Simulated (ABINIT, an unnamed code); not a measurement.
Planning a run of ABINIT 10.8.3.22 (patched build) on AlAs (F-43m). The input:

```
acell 3*1.0 Angstrom
rprim 
  0.000000000000 2.830400000000 2.830400000000
  2.830400000000 0.000000000000 2.830400000000
  2.830400000000 2.830400000000 -0.000000000000
ntypat 2
znucl 13 33
natom 2
typat 1 2
xred 
  0.000000000000 0.000000000000 0.000000000000
  0.250000000000 0.250000000000 0.250000000000
pp_dirpath "pseudos"
pseudos "Al.upf, As.upf"
ecut 34
ngkpt 6 6 6
nshiftk 1
shiftk 0.11 0.21 0.31
kptopt 3
chksymbreak 0
iscf -2
irdden 1
istwfk *1
nband 23
nbdbuf 4
tolwfr 1e-09
nstep 60
prtvol 0
indata_prefix "in"
outdata_prefix "out"
tmpdata_prefix "tmp"
```

```sh
abinit run.abi > log
```

Estimate wall time and host memory on 1 MPI rank of Arm Neoverse V2, shared host.

It took 3 min; on shared hardware allow 89 s to 6 min. Peak host memory was 0.28 GiB.

[Paths, hosts, dates, memory and timing lines, banners, echoed tables and standing remarks are left out of the program output.]

[Logs are printed without paths, hosts, clocks, repeated set-up lines and the standing remarks that a program may print on its own settings, such as how far it seeks lower states.]

[Runs of the session that timed out or met a known fault of the program may be left out.]

[Hosts, paths, dates, database ids (printed as entryN), source tags and the programs' standing remarks are cut or masked in the printed files.]

[G0W0 gaps are taken among the corrected bands and points alone; a level outside them can change the order at an edge.]

[Where the unnamed code stands beside ABINIT at settings called matched, ABINIT's density can come from a denser mesh and the files from another edition; pairs whose starting gaps differed by over 0.03 eV were left out, so agreement reads better than it is.]
